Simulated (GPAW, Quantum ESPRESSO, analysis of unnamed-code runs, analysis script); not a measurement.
Computed results, one entry a study.

## Where H_i puts its levels in AlH3 (R-3c) (Quantum ESPRESSO)

The cell holds 65 atoms: 16 Al and 49 H. Cell: a = 9.315 Å, b = 9.315 Å, c = 9.315 Å, α = 55.6°, β = 55.6°, γ = 55.6°. It derives from AlH3 (space group R-3c). Nearest the centre at fractional (0.091, 0.091, 0.091): H65 at 0.87 Å, H37 at 1.39 Å, H22 at 1.69 Å, H15 at 1.71 Å, H19 at 1.83 Å, H16 at 1.83 Å, H36 at 1.86 Å, Al2 at 2.14 Å.

| Quantity | Value |
| --- | --- |
| method | Quantum ESPRESSO plane-wave DFT, PBEsol, GBRV 1.5 PBEsol potentials; relaxation of all atoms of a defect supercell (and 4 further levels or steps) |
| program | Quantum ESPRESSO 7.5 and analysis script |
| settings of one run | k points one point (1/4, 1/4, 1/4), cutoff 544.228 eV, 53 bands, potential files H: h_pbesol_v1.4.uspp.F.UPF, Al: al_pbesol_v1.uspp.F.UPF, valence H: 1.0, Al: 3.0 e, potential kinds H: us, Al: us, pp set GBRV 1.5 PBEsol, ecut scale 0.9, twin task dl-7899e12d850f007d, cell from relaxed with Quantum ESPRESSO at this level in an earlier run |
| cost | 6 runs, 37 min in all on 4 MPI ranks of Arm Neoverse V1, shared host (the runs of this entry) |
| notes | The program’s warnings: negative rho and the system is metallic, specify occupations. Of the steps between neighbouring charges, (+1/0) (3.20 eV) lies outside the gap. Where such a step puts a carrier into a host band, it costs more at these k-points than at the band edge (no band-filling term is applied), and its value means little; where the carrier stays bound, the too small gap or a large relaxation puts the step outside. What this leaves open: periodic copies of the defect are only 8.7 Å apart; PBEsol makes the gap too small and tends to spread out bound carriers; force components of up to 0.15 eV/Å remain in a run at the final settings. |
| gap of the host | 2.31 eV |
| formation energy at charge plus 1, Fermi level at the valence top, the exchanged atoms from their elements | -1.07 eV |

With Quantum ESPRESSO, H_i has no stable level inside the gap between charges −1 and +1 (the lowest state changes at (+1/−1) 2.72 eV), in a gap of 2.31 eV. The largest correction, 0.186 eV at charge +1, is 0.206 eV from the point charge and -0.019 eV from the shift.

[Hosts, paths, dates, database ids (printed as entryN), source tags and the programs' standing remarks are cut or masked in the printed files.]
